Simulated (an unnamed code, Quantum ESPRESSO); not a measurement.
## K2Te (Fm-3m): zone-centre phonons: the same in the unnamed code

unnamed code; DFT LDA, scalar-relativistic, plane waves, norm-conserving pseudopotentials of its library (PseudoDojo's, some remade).

The same cell goes through another code at the same cutoff. The files are of one family, but the unnamed code's library holds files of its own making for some heavy elements, so those for Te may differ. Its k mesh is centred on Γ.

The database entry behind the starting cell differs from later determinations by our own check (0.1 to 0.3 % short, probably kX units), so it need not match the best structure at ambient conditions.

Contents of input.yaml:

```yaml
crystal:
  lattice:
    - [-3.960432702, 0.0, 3.960432702]
    - [0.0, 3.960432702, 3.960432702]
    - [-3.960432702, 3.960432702, 0.0]
  atoms:
    - { symbol: K, position: [0.75, 0.75, 0.75] }
    - { symbol: K, position: [0.25, 0.25, 0.25] }
    - { symbol: Te, position: [0.0, 0.0, 0.0] }
kpoints:
  mp_grid: { grid: [6, 6, 6] }
hamiltonian:
  xc: lda
  pseudopotentials: { kind: nc, accuracy: standard }
scf:
  occupations: { method: fixed }
output:
  eigenvalues: true
basis:
  ecutwfc: 925.187
phonons:
  method: dfpt
  dielectric: true
  rigid_motions: translations
```

Started as:

```console
dft run input.yaml --threads 4 --pin off --max-ram 8192MiB --backend cpu --events-out ev --progress --plain --runs-dir out
```

**Question.** What does this run give for the mean static dielectric constant, high-frequency dielectric tensor and static dielectric tensor?

Cubic symmetry reduces a second-rank tensor to one number. Polar modes add to the electronic screening, so the static value lies above ε∞ (3.61 on average), here by 2.13.

Read from the output:

| --- | --- |
| gap on the k-mesh | 2.150 eV |
| sum-rule residual before enforcement | 1.46e-4 eV/Å² |
| miss of the charge sum rule | 7.93e-4 e |
| estimated error of the dielectric tensor | 0.009097 |
| estimated error of the Born charges | 0.01754 e |
| mean high-frequency dielectric constant | 3.612 |
| largest Born charge in size (third of the trace) | 1.857 e |
| mean static dielectric constant | 5.747 |

Transverse modes. Infrared lines, with heights relative to the strongest:

```csv
position (cm⁻¹),label,"IR intensity ((D/Å)²/amu), degenerate modes summed, relative"
115,T1u,100
118,T2g,0.0
```

Run time: 60 s on 4 threads of Arm Neoverse V2, shared host (unnamed code, DFPT phonons, LDA, K2Te, 3 atoms, k-mesh 6×6×6, cutoff 925.2 eV).

[Host names and launcher messages were left out of these logs when they were recorded.]

[Logs are printed without paths, hosts, clocks, repeated set-up lines and the standing remarks that a program may print on its own settings, such as how far it seeks lower states.]

[Hosts, paths, dates, database ids (printed as entryN), source tags and the programs' standing remarks are cut or masked in the printed files.]

[This study's Quantum ESPRESSO runs used version 7.5.]
